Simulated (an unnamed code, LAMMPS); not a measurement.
# Settings and their price: glassy 57SiO2-27Al2O3-16BaO (mol %) (149 atoms)

Density of this cell: 3.64 g/cm³. The cell holds 149 atoms: 25 Si, 24 Al, 7 Ba and 93 O. Its edges and angles: a = 12.007 Å, b = 12.007 Å, c = 12.007 Å, α = 90.0°, β = 90.0°, γ = 90.0°. 149 atoms (25 Si, 24 Al, 7 Ba, 93 O) placed at random at 3.64 g/cm³, melted at 4000 K for 10 ps at fixed volume with the Morse and Coulomb pair potential with partial charges (Pedone, Malavasi, Menziani, Cormack and Segre, J. Phys. Chem. B 110, 11780 (2006)). Quenched from 4000 K to 300 K at 25 K/ps and fixed volume, held 5 ps.

Geometry: as built.

Reference run: Kohn-Sham DFT, PBE, PAW (set soft_2), plane waves (unnamed code), cutoff 420 eV, Γ point, fixed occupations.

| Item | Value |
| --- | --- |
| r.m.s. force component | 1.326 eV/Å |
| pressure | 9.436 GPa |
| gap (highest filled to lowest empty level) | 3.488 eV |
| SCF cycles | 9 |
| time | 58 s on 4 threads of Arm Neoverse V1, shared host |

**Question.** The same geometry is run again with each of these changes. How far do the results move, and how long does each run take?
- functional HSE06
- functional r2SCAN (500 eV)
- functional LDA
- functional PBEsol

Each row is set against the plane-wave reference (Kohn-Sham DFT, PBE, PAW (set soft_2), plane waves; r.m.s. force component 1.33 eV/Å). Times are for 4 threads of Arm Neoverse V1, shared host. The reference's time includes grids, which some other runs skip.

```tsv
run	Δ force, r.m.s. (meV/Å)	share of r.m.s. force (%)	Δ pressure (GPa)	Δ gap (eV)	cycles	time	host memory (GiB)
reference	-	-	-	-	9	58 s	2.7
functional HSE06	161	12.2	-5.50	1.70	16	13 min	6.0
functional r2SCAN (500 eV)	133	10.0	-5.27	0.636	9	100 s	5.2
functional LDA	142	10.7	-8.97	-0.132	10	52 s	2.5
functional PBEsol	39.8	3.00	-3.93	-0.0925	10	56 s	2.7
```

Among the changes of functional, dispersion, potentials or spin set against this reference, functional HSE06 moves the forces most, by 161 meV/Å r.m.s. (12 %). The gap changes by +1.70 eV with HSE06. 

[Logs are printed without paths, hosts, clocks, repeated set-up lines and the standing remarks that a program may print on its own settings, such as how far it seeks lower states.]

[Hosts, paths, dates, database ids (printed as entryN), source tags and the programs' standing remarks are cut or masked in the printed files.]
